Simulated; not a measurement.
SrCaCl2F2 (P4mm):

Space group P4mm (No. 99). a = 4.045 Å, b = 4.045 Å, c = 6.992 Å, α = 90.00°, β = 90.00°, γ = 90.00°
```tsv
atom	site	symmetry	x	y	z
Sr	1b	4mm	0.5000	0.5000	0.2028
Ca	1a	4mm	0.0000	0.0000	0.8093
Cl	1a	4mm	0.0000	0.0000	0.3599
Cl	1b	4mm	0.5000	0.5000	0.6471
F	2c	2mm.	0.5000	0.0000	0.9904
```

Task: How large are the leading components of χ(2) far below the gap, by density functional theory with PBE, without spin-orbit coupling?

Result: By program:

```
component  unnamed, PBE, with local fields (pm/V)
      xxz                                    0.2
      yyz                                    0.2
      zzz                                    0.6
```

Sizes are given without sign. The space group P4mm has no centre of inversion. A semilocal gap that is too small makes χ(2) too large.

Cells made by substitution are models, which may or may not match a known phase.

Measured cost of the runs behind these results (PBE, SrCaCl2F2, 6 atoms, cutoff 420 eV), all on 2 threads of Arm Neoverse V1, shared host:

| run | k-mesh | wall time |
| --- | --- | --- |
| cell relaxation | 6×6×4 | 44 s |
| SCF and bands | 6×6×3 | 11 s |
| dielectric response | 6×6×3 | 3.6 min |

[Logs are printed without paths, hosts, clocks, repeated set-up lines and the standing remarks that a program may print on its own settings, such as how far it seeks lower states.]
